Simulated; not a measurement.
**CdS (F-43m): Cd_i (4-fold void), q = 0**

How does the lattice of CdS (F-43m) respond to Cd_i (4-fold void) at charge 0, and which states lie at the filling edge? The model is a cell of 54 host atoms with 1 Cd put in.

Calculated with an electronic-structure code; plane-wave PAW DFT, r2SCAN; relaxation and single points of a defect supercell.

**1. Starting point**

The cell holds 55 atoms: 28 Cd and 27 S. Its edges and angles: a = 12.471 Å, b = 12.471 Å, c = 12.471 Å, α = 60.0°, β = 60.0°, γ = 60.0°. It derives from CdS (space group F-43m). Nearest the centre at fractional (0.083, 0.750, 0.750): Cd55 at 0.00 Å, Cd17 at 2.55 Å, Cd13 at 2.55 Å, Cd5 at 2.55 Å, Cd35 at 2.55 Å, S52 at 2.94 Å, S48 at 2.94 Å, S54 at 2.94 Å.

The host's dielectric constants go in as inputs: 6.49 for the electrons alone, 10.34 with the ions, computed on the host (DFPT, PBEsol, on the r2SCAN cell), and a cell off the functional's own equilibrium shifts the ionic part.

The cell's shortest repeat is 12.5 Å.

**2. Relaxation, r2SCAN**

Random displacements of about 0.05 Å break the site symmetry at the start, so that the relaxation can reach a distorted minimum if there is one. Forces are taken at one point at (¼, ¼, ¼).

q0.relax/input.yaml reads:

```yaml
crystal:
  lattice:
    - [0.0, 8.81802939, 8.81802939]
    - [8.81802939, 0.0, 8.81802939]
    - [8.81802939, 8.81802939, 0.0]
  atoms:
    - { symbol: Cd, position: [0.0, 0.0, 0.0] }
    - { symbol: S, position: [0.25, 0.25, 0.25] }
    - { symbol: Cd, position: [0.0, 0.0, 0.33333333] }
    - { symbol: S, position: [0.25, 0.25, 0.58333333] }
    - { symbol: Cd, position: [0.0, 0.0, 0.66666667] }
    - { symbol: S, position: [0.25, 0.25, 0.91666667] }
    - { symbol: Cd, position: [0.0, 0.33333333, 0.0] }
    - { symbol: S, position: [0.25, 0.58333333, 0.25] }
    - { symbol: Cd, position: [0.0, 0.33333333, 0.33333333] }
    - { symbol: S, position: [0.25, 0.58333333, 0.58333333] }
    - { symbol: Cd, position: [0.0, 0.33333333, 0.66666667] }
    - { symbol: S, position: [0.25, 0.58333333, 0.91666667] }
    - { symbol: Cd, position: [0.0, 0.66666667, 0.0] }
    - { symbol: S, position: [0.25, 0.91666667, 0.25] }
    - { symbol: Cd, position: [0.0, 0.66666667, 0.33333333] }
    - { symbol: S, position: [0.25, 0.91666667, 0.58333333] }
    - { symbol: Cd, position: [0.0, 0.66666667, 0.66666667] }
    - { symbol: S, position: [0.25, 0.91666667, 0.91666667] }
    - { symbol: Cd, position: [0.33333333, 0.0, 0.0] }
    - { symbol: S, position: [0.58333333, 0.25, 0.25] }
    - { symbol: Cd, position: [0.33333333, 0.0, 0.33333333] }
    - { symbol: S, position: [0.58333333, 0.25, 0.58333333] }
    - { symbol: Cd, position: [0.33333333, 0.0, 0.66666667] }
    - { symbol: S, position: [0.58333333, 0.25, 0.91666667] }
    - { symbol: Cd, position: [0.33333333, 0.33333333, 0.0] }
    - { symbol: S, position: [0.58333333, 0.58333333, 0.25] }
    - { symbol: Cd, position: [0.33333333, 0.33333333, 0.33333333] }
    - { symbol: S, position: [0.58333333, 0.58333333, 0.58333333] }
    - { symbol: Cd, position: [0.33333333, 0.33333333, 0.66666667] }
    - { symbol: S, position: [0.58333333, 0.58333333, 0.91666667] }
    - { symbol: Cd, position: [0.33333333, 0.66666667, 0.0] }
    - { symbol: S, position: [0.58333333, 0.91666667, 0.25] }
    - { symbol: Cd, position: [0.33333333, 0.66666667, 0.33333333] }
    - { symbol: S, position: [0.58333333, 0.91666667, 0.58333333] }
    - { symbol: Cd, position: [0.33333333, 0.66666667, 0.66666667] }
    - { symbol: S, position: [0.58333333, 0.91666667, 0.91666667] }
    - { symbol: Cd, position: [0.66666667, 0.0, 0.0] }
    - { symbol: S, position: [0.91666667, 0.25, 0.25] }
    - { symbol: Cd, position: [0.66666667, 0.0, 0.33333333] }
    - { symbol: S, position: [0.91666667, 0.25, 0.58333333] }
    - { symbol: Cd, position: [0.66666667, 0.0, 0.66666667] }
    - { symbol: S, position: [0.91666667, 0.25, 0.91666667] }
    - { symbol: Cd, position: [0.66666667, 0.33333333, 0.0] }
    - { symbol: S, position: [0.91666667, 0.58333333, 0.25] }
    - { symbol: Cd, position: [0.66666667, 0.33333333, 0.33333333] }
    - { symbol: S, position: [0.91666667, 0.58333333, 0.58333333] }
    - { symbol: Cd, position: [0.66666667, 0.33333333, 0.66666667] }
    - { symbol: S, position: [0.91666667, 0.58333333, 0.91666667] }
    - { symbol: Cd, position: [0.66666667, 0.66666667, 0.0] }
    - { symbol: S, position: [0.91666667, 0.91666667, 0.25] }
    - { symbol: Cd, position: [0.66666667, 0.66666667, 0.33333333] }
    - { symbol: S, position: [0.91666667, 0.91666667, 0.58333333] }
    - { symbol: Cd, position: [0.66666667, 0.66666667, 0.66666667] }
    - { symbol: S, position: [0.91666667, 0.91666667, 0.91666667] }
    - { symbol: Cd, position: [0.083333, 0.75, 0.75] }
  host:
    repeats: [3, 3, 3]
    atoms:
      - { symbol: Cd, position: [0.0, 0.0, 0.0] }
      - { symbol: S, position: [0.75, 0.75, 0.75] }
basis:
  ecutwfc: 500
  xc_grid: 2
hamiltonian:
  xc: r2scan
  pseudopotentials: { kind: paw, paw: { folder: soft_1 } }
kpoints:
  mp_grid: { grid: [1, 1, 1], shift: [0.25, 0.25, 0.25] }
scf:
  occupations: { method: fixed }
  max_iter: 80
output:
  forces: true
  charged_corrections:
    epsilon: 6.49
    static_epsilon: 10.34
    defect_position: [0.083333, 0.75, 0.75]
relax:
  f_tol: 0.02
  max_steps: 80
  random_displacement: { amplitude: 0.05, seed: 8017 }
checkpoint:
  write: "../q0.relax.run"
  compress: false
  write_wavefunctions: true
  write_every: 100000
```

Command:

```bash
$ dft run input.yaml --threads 6 --pin off --max-ram 37683MiB --backend cuda --events-out ev --progress --plain --runs-dir out
```

Numbers of over 12 decimals in the logs are rounded to 6 here.

Output:

```text
[... repeated set-up lines and file paths are left out, and long positions are rounded to six places ...]
Engine: dft, x86_64-unknown-linux-gnu
Pseudopotentials: kind: paw
Pseudopotential: Cd, paw, valence charge 20, recommended cutoff 500 eV (meta_gga), soft_1/Cd.paw
Pseudopotential: S, paw, valence charge 6, recommended cutoff 500 eV (meta_gga), soft_1/S.paw
Functional definition: r2SCAN
  parameter k0 = 0.174
  parameter k1 = 0.065
  parameter a1 = 4.9479
  exchange = r2scan_x(k0 = k0, k1 = k1, a1 = a1)
  correlation = r2scan_c
device memory: the entry about to start is reckoned to put 6.4 GiB on a device that reports 78.6 GiB free
GPU FFT provider: cuFFT
GPU libraries: cuBLAS 13.8.2, cuFFT 12.4.0, cuSOLVER 12.3.4
Crystal: 55 atoms, lattice volume = 1371.338 Å³
Basis set: ecut = 500 eV, 34717 PW (Γ), exchange–correlation on 192×192×192 points (8 copies of the dense FFT grid, shifted against one another)
Bands: 434, of which v1, the nominal top of the filled ones, is band 361 counted from 1 (360 counted from 0)
Symmetry: 1 space group operations
k-points: 1
Non-local potential: Cd, projectors of the file, l = 0: 3, l = 1: 2, l = 2: 2, l = 3: 1
Non-local potential: S, projectors of the file, l = 0: 2, l = 1: 2, l = 2: 1
PAW form: soft (Blöchl's): semilocal exchange-correlation on the pseudo side does not see the compensation charge
PAW frozen core: Cd, regenerated for the run's functional (the file was generated under x = pbe(κ = 0.804, μ = 0.219515), c = pbe(β = 0.066725))
PAW frozen core: S, regenerated for the run's functional (the file was generated under x = pbe(κ = 0.804, μ = 0.219515), c = pbe(β = 0.066725))
PAW one-centre angular grid: Cd, 590 points (default); XC on 160 Gauss nodes
PAW one-centre angular grid: S, 302 points (default); XC on 160 Gauss nodes
Initial density: superposition of atomic densities (chi_scale 0.1, normalization cell, long waves kept (reshape's long-wave potential 0.15 eV rms))
Initial wavefunctions: pseudopotential atomic-orbital guess
GPU buffer pool allocated for 884736 grid points (all kernels)
GPU transforms: local potential: pruned to the plane-wave sphere, on 90×90×90; band sums: pruned to the plane-wave sphere, on 96×96×96
Functional: x = r2scan, c = r2scan; τ floored in thin density (d = 2e-4 eV/Å³)
iter 1 solved again at ethr=1.64e-3 eV; its pass at ethr=3.10e-3 eV (dr2=1.19e1 eV) is discarded
SCF iter   1: F=—  HF=-256005.668626 eV  |F-HF|=—  |Δ(HF+E_count)|=         —  Δρ=3.10e-2  dr2=1.19e1  dr2_τ=4.88e-1  ethr=1.64e-3  ⟨swp⟩=1.0  Hψ=1734  notcnv=0  defer=64
preconditioner: auto → Resta (q_TF=auto, 2.452 Å⁻¹)  ε∞=4.3  [insulator: Δε(μ)=1.153 eV  Ē_g=12.382 eV  n_scr=330 (ndim 8)  ℏωp=22.4 eV  f_vac=0.082  ε∞_Penn≈4.3]
SCF iter   2: F=—  HF=-256005.046081 eV  |F-HF|=—  |Δ(HF+E_count)|=   6.23e-1  Δρ=1.58e-2  dr2=2.86e0  dr2_τ=2.39e-1  ethr=1.64e-3  ⟨swp⟩=3.0  Hψ=596  notcnv=0  defer=71
SCF iter   3: F=—  HF=-256005.599578 eV  |F-HF|=—  |Δ(HF+E_count)|=   5.53e-1  Δρ=5.04e-3  dr2=3.26e-1  dr2_τ=6.94e-3  ethr=3.95e-4  ⟨swp⟩=2.0  Hψ=528  notcnv=0  defer=71
SCF iter   4: F=—  HF=-256005.640829 eV  |F-HF|=—  |Δ(HF+E_count)|=   4.13e-2  Δρ=1.01e-3  dr2=1.52e-2  dr2_τ=8.93e-4  ethr=4.51e-5  ⟨swp⟩=3.0  Hψ=707  notcnv=0  defer=71
SCF iter   5: F=—  HF=-256005.654113 eV  |F-HF|=—  |Δ(HF+E_count)|=   1.33e-2  Δρ=3.45e-4  dr2=1.77e-3  dr2_τ=8.75e-5  ethr=2.10e-6  ⟨swp⟩=2.0  Hψ=733  notcnv=0  defer=71
SCF iter   6: F=—  HF=-256005.657919 eV  |F-HF|=—  |Δ(HF+E_count)|=   3.81e-3  Δρ=1.56e-4  dr2=3.33e-4  dr2_τ=1.69e-5  ethr=2.45e-7  ⟨swp⟩=2.0  Hψ=733  notcnv=0  defer=71
SCF iter   7: F=—  HF=-256005.657866 eV  |F-HF|=—  |Δ(HF+E_count)|=   5.30e-5  Δρ=3.78e-5  dr2=2.02e-5  dr2_τ=1.19e-6  ethr=4.62e-8  ⟨swp⟩=2.0  Hψ=795  notcnv=0  defer=71
SCF iter   8: F=-256005.657876 eV  HF=-256005.657876 eV  |F-HF|=1.11e-8  |Δ(HF+E_count)|=   1.01e-5  Δρ=8.53e-6  dr2=1.69e-6  dr2_τ=5.92e-8  ethr=1.39e-9  ⟨swp⟩=4.0  Hψ=1407  notcnv=0
SCF 1 converged in 8 iterations: F = -256005.657876 eV  dr2 = 1.69e-6
  greatest PAW one-centre occupation: 1.002 electrons in one spin orbital (limit 2), on the Cd atom at site 54 (counted from 0), in its partial waves of l = 0
relax step   1: F+E_penalty+E_count = -256005.65787626 eV  Δ(F+E_penalty+E_count) = +0.000e0 eV  max|allowed force component| = 1.785e0 eV/Å  Δτ_max = 0.0000 Å  (8 SCF iters, dr2 threshold 1.00e-5 eV, accepted)
[... the SCF cycles and remarks between the steps are left out from here to the last step ...]
relax step   2: F+E_penalty+E_count = -256007.07747251 eV  Δ(F+E_penalty+E_count) = -1.420e0 eV  max|allowed force component| = 2.567e-1 eV/Å  Δτ_max = 0.1950 Å  (6 SCF iters, dr2 threshold 1.00e-4 eV, accepted)
relax step   3: F+E_penalty+E_count = -256007.18143402 eV  Δ(F+E_penalty+E_count) = -1.040e-1 eV  max|allowed force component| = 2.359e-1 eV/Å  Δτ_max = 0.1227 Å  (7 SCF iters, dr2 threshold 4.12e-6 eV, accepted)
relax step   4: F+E_penalty+E_count = -256007.20389121 eV  Δ(F+E_penalty+E_count) = -2.246e-2 eV  max|allowed force component| = 3.568e-2 eV/Å  Δτ_max = 0.1249 Å  (7 SCF iters, dr2 threshold 3.48e-6 eV, accepted)
relax step   5: F+E_penalty+E_count = -256007.20548896 eV  Δ(F+E_penalty+E_count) = -1.598e-3 eV  max|allowed force component| = 5.305e-2 eV/Å  Δτ_max = 0.0761 Å  (8 SCF iters, accepted)
SCF iter   1: F=—  HF=-256006.923708 eV  |F-HF|=—  |Δ(HF+E_count)|=         —  Δρ=1.21e-3  dr2=1.20e-2  dr2_τ=4.75e-1  ethr=1.21e-5  ⟨swp⟩=6.0  Hψ=1126  notcnv=0  defer=71
SCF iter   2: F=—  HF=-256007.187300 eV  |F-HF|=—  |Δ(HF+E_count)|=   2.64e-1  Δρ=5.01e-4  dr2=1.53e-3  dr2_τ=3.22e-4  ethr=1.67e-6  ⟨swp⟩=4.0  Hψ=1066  notcnv=0  defer=71
SCF iter   3: F=—  HF=-256007.197243 eV  |F-HF|=—  |Δ(HF+E_count)|=   9.94e-3  Δρ=3.04e-4  dr2=6.35e-4  dr2_τ=7.66e-5  ethr=2.12e-7  ⟨swp⟩=2.0  Hψ=731  notcnv=0  defer=71
SCF iter   4: F=—  HF=-256007.188233 eV  |F-HF|=—  |Δ(HF+E_count)|=   9.01e-3  Δρ=4.93e-5  dr2=4.59e-5  dr2_τ=1.50e-6  ethr=8.80e-8  ⟨swp⟩=2.0  Hψ=731  notcnv=0  defer=64
SCF iter   5: F=—  HF=-256007.207737 eV  |F-HF|=—  |Δ(HF+E_count)|=   1.95e-2  Δρ=2.03e-5  dr2=5.90e-6  dr2_τ=1.22e-7  ethr=6.36e-9  ⟨swp⟩=2.0  Hψ=703  notcnv=0  defer=64
SCF iter   6: F=—  HF=-256007.207738 eV  |F-HF|=—  |Δ(HF+E_count)|=   7.46e-7  Δρ=7.51e-6  dr2=1.10e-6  dr2_τ=3.31e-8  ethr=8.17e-10  ⟨swp⟩=2.0  Hψ=731  notcnv=0  defer=64
SCF iter   7: F=-256007.207738 eV  HF=-256007.207738 eV  |F-HF|=1.78e-8  |Δ(HF+E_count)|=   7.74e-8  Δρ=1.68e-6  dr2=6.63e-8  dr2_τ=2.66e-9  ethr=1.39e-11  ⟨swp⟩=4.0  Hψ=1641  notcnv=0
SCF 6 converged in 7 iterations: F = -256007.207738 eV  dr2 = 6.63e-8
relax step   6: F+E_penalty+E_count = -256007.20773781 eV  Δ(F+E_penalty+E_count) = -2.249e-3 eV  max|allowed force component| = 1.715e-2 eV/Å  Δτ_max = 0.0340 Å  (7 SCF iters, accepted)
NSCF: frozen V_eff on 1 k-points
the band table was solved once a step of the walk had ended and its energy, with any forces and stress, was formed, with the checks that follow a solve (2270 applications of the Hamiltonian). They found nothing against the state; [...]
iter 1 solved again at ethr=9.15e-12 eV; its pass at ethr=3.10e-3 eV (dr2=6.61e-8 eV) is discarded
SCF iter   1: F=—  HF=-256007.207738 eV  |F-HF|=—  |Δ(HF+E_count)|=         —  Δρ=1.68e-6  dr2=6.63e-8  dr2_τ=2.66e-9  ethr=9.15e-12  ⟨swp⟩=2.0  Hψ=1568  notcnv=0
SCF iter   2: F=-256007.207738 eV  HF=-256007.207738 eV  |F-HF|=7.28e-10  |Δ(HF+E_count)|=   3.14e-9  Δρ=9.50e-7  dr2=2.22e-8  dr2_τ=4.49e-10  ethr=9.15e-12  ⟨swp⟩=4.0  Hψ=1161  notcnv=0
SCF 7 converged in 2 iterations: F = -256007.207738 eV  dr2 = 2.22e-8
NSCF: frozen V_eff on 1 k-points
the band table was solved once a step of the walk had ended and its energy, with any forces and stress, was formed, with the checks that follow a solve (1682 applications of the Hamiltonian). They found nothing against the state; [...]
SCF converged after 2 iterations
Free energy (F): -256007.207738 eV
Harris-Foulkes:  -256007.207738 eV  (|F-HF|=7.28e-10)
Internal energy: -256007.207738 eV  (E = F + TS)
E sigma→0 (E₀):  -256007.207738 eV
Fermi energy:    8.211285 eV
--- Per-component energies (eV) ---
  E_band       = -14948.106243
  E_kinetic    = 15189.841222
  E_local      = -113918.590524  (includes V_loc(G=0)·N_el)
  E_nonlocal   = 4330.550338
  E_hartree    = 51944.027926
  E_xc         = -6428.697455
  E_vxc        = -8471.341293  (∫ρ·V_xc dr)
  E_paw        = -132072.195170  (= ΣΔE_a)
  E_vpaw       = -16496.572839  (= ΣTr[D̂ρ^β])
  E_aug_tail   = 0.000383  (compensation charges beyond the density's cutoff)
  E_vtau       = 529.951449  (kinetic-family band-sum trace: ∫τ·v_τ [+ j·A + Jᵃ·Aᵃ] dr)
  E_ewald      = -75033.367345
  E_core_change = -18.777114  (= ΣΔE_core)
  E_smearing   = -0.000000  (= −TS)
  E_closure    = -0.000000  (closes the sum)
  Σ components = -256007.207738   (vs F -256007.207738, Δ=0.00e0)
--- Forces (eV/Å), atoms counted from 1 ---
  atom   1  Cd    -0.01099545     0.00296904    -0.00442698
  atom   2  S      0.00791451    -0.00829389     0.00133494
  [... 2 atoms left out ...]
  atom   5  Cd    -0.00556099    -0.00256549    -0.00268294
  [... 4 atoms left out ...]
  atom  10  S      0.01719075     0.00237737     0.00585524
  [... 1 atom left out ...]
  atom  12  S      0.00910501    -0.00325755     0.00404067
  atom  13  Cd    -0.00722812    -0.00086191    -0.00914468
  [... 3 atoms left out ...]
  atom  17  Cd    -0.00756303     0.00494478    -0.00292740
  [... 17 atoms left out ...]
  atom  35  Cd    -0.01120994    -0.00182417    -0.00555070
  [... 12 atoms left out ...]
  atom  48  S      0.01083936     0.00396232     0.01252037
  [... 3 atoms left out ...]
  atom  52  S      0.00942496     0.00056740     0.00724986
  [... 1 atom left out ...]
  atom  54  S      0.00889175     0.00188062     0.00407765
  atom  55  Cd    -0.00101101     0.00264206    -0.00085791
  max |Σ_I F_I| component: 4.92e-3 eV/Å
--- Band table (eV) ---
  k-point 0: bands = ["-97.9886", "-97.8148", "-97.8110", "-97.8056", [... 426 left out ...] "14.2815", "14.3109", "14.3113", "14.3371"]
--- Relaxed structure (6 steps of the walk, 6 accepted, 0 SCFs on fresh bases) ---
  F+E_penalty+E_count = -256007.20773781 eV   max|allowed force component| = 1.715e-2 eV/Å
  atoms:
    - { symbol: Cd, position: [-0.000535, 0.000250, -0.001135] }
    - { symbol: S, position: [0.251304, 0.250041, 0.248805] }
    [... 2 atoms left out ...]
    - { symbol: Cd, position: [-0.010296, 0.026872, 0.656009] }
    [... 4 atoms left out ...]
    - { symbol: S, position: [0.252416, 0.583513, 0.582098] }
    [... 1 atom left out ...]
    - { symbol: S, position: [0.249641, 0.583302, 0.915190] }
    - { symbol: Cd, position: [-0.010712, 0.657191, 0.026788] }
    [... 3 atoms left out ...]
    - { symbol: Cd, position: [-0.006901, 0.661200, 0.659439] }
    [... 17 atoms left out ...]
    - { symbol: Cd, position: [0.361704, 0.656828, 0.655176] }
    [... 12 atoms left out ...]
    - { symbol: S, position: [0.915954, 0.583430, 0.918280] }
    [... 3 atoms left out ...]
    - { symbol: S, position: [0.915860, 0.919407, 0.581974] }
    [... 1 atom left out ...]
    - { symbol: S, position: [0.915749, 0.916508, 0.915731] }
    - { symbol: Cd, position: [0.086423, 0.751568, 0.751471] }
```

It took 14 s on 1 × NVIDIA H100 80GB HBM3 with 6 threads of AMD EPYC 7R13 (Zen 3), shared host; peak memory 2.3 GiB.

The steps of the relaxation:

| step | energy less that of the first step (eV) | largest force component (eV/Å) |
| --- | --- | --- |
| 1 | 0.0000 | 1.7853 |
| 2 | -1.4196 | 0.2567 |
| 3 | -1.5236 | 0.2359 |
| 4 | -1.5460 | 0.0357 |
| 5 | -1.5476 | 0.0530 |
| 6 | -1.5499 | 0.0171 |

The atoms that moved most (Å, from the sites as typed, ahead of the random displacement, the mean shift of all atoms taken out):

| atom | dx | dy | dz | length |
| --- | --- | --- | --- | --- |
| Cd35 | -0.187 | 0.155 | 0.159 | 0.290 |
| Cd13 | 0.154 | 0.148 | -0.183 | 0.281 |
| Cd5 | 0.144 | -0.179 | 0.142 | 0.270 |
| Cd17 | -0.111 | -0.118 | -0.114 | 0.198 |
| S28 | -0.080 | 0.108 | 0.105 | 0.171 |
| S44 | 0.099 | 0.105 | -0.074 | 0.163 |
| S40 | 0.095 | -0.066 | 0.097 | 0.151 |
| S46 | -0.052 | -0.047 | -0.050 | 0.086 |

The largest force component ends at 0.0171 eV/Å, within the tolerance of 0.02 eV/Å. The energy fell by 1.55 eV, counted from the randomly displaced start.

Neighbours of Cd55 at the end:

| atom | distance (Å) |
| --- | --- |
| Cd35 | 2.804 |
| Cd13 | 2.805 |
| Cd5 | 2.805 |
| Cd17 | 2.808 |
| S12 | 2.884 |
| S16 | 2.894 |
| S54 | 2.904 |
| S10 | 2.976 |
| S48 | 2.986 |
| S52 | 2.999 |

(Part 1 of 2 ends here.)

[Logs are printed without paths, hosts, clocks, repeated set-up lines and the standing remarks that a program may print on its own settings, such as how far it seeks lower states.]

[Hosts, paths, dates, database ids (printed as entryN), source tags and the programs' standing remarks are cut or masked in the printed files.]

[A defect's name tells the site on which it was built; relaxed atoms can leave that site.]

[For some hosts the program warned that the k-mesh of the response run may be too coarse for force constants and the static dielectric constant; such warnings are not shown here.]
